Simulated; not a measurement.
Entries from a set of simulations; values are calculated unless marked as measured.

```xyz
2
Lattice="2.228 0.000 0.000 -1.114 1.929 0.000 0.000 0.000 3.511" Properties=species:S:1:pos:R:3 pbc="T T T" subject="Be (P6_3/mmc, 2 atoms in the cell): the cell at rest" method="DFT LDA, scalar-relativistic, plane waves, PAW; PAW set soft_1" program="unnamed code" settings_of_one_run="cutoff 420 eV, 24×24×12 k-mesh, Methfessel-Paxton occupations, smearing width 0.2 eV, PAW set soft 1" cost="4 runs, 7.7 s in all on 4 threads of Arm Neoverse V1, shared host (the runs of this entry)" notes="The PAW files were made for PBE and serve the other functionals too." space_group_after_relaxation_within_0p01_a="P6_3/mmc" lattice_constant_a="2.228 Å" lattice_constant_b="2.228 Å" lattice_constant_c="3.511 Å" volume_per_atom="7.55 Å³"
Be    0.000    1.286    0.878
Be    1.114    0.643    2.634
```

[Logs are printed without paths, hosts, clocks, repeated set-up lines and the standing remarks that a program may print on its own settings, such as how far it seeks lower states.]

[Hosts, paths, dates, database ids (printed as entryN), source tags and the programs' standing remarks are cut or masked in the printed files.]
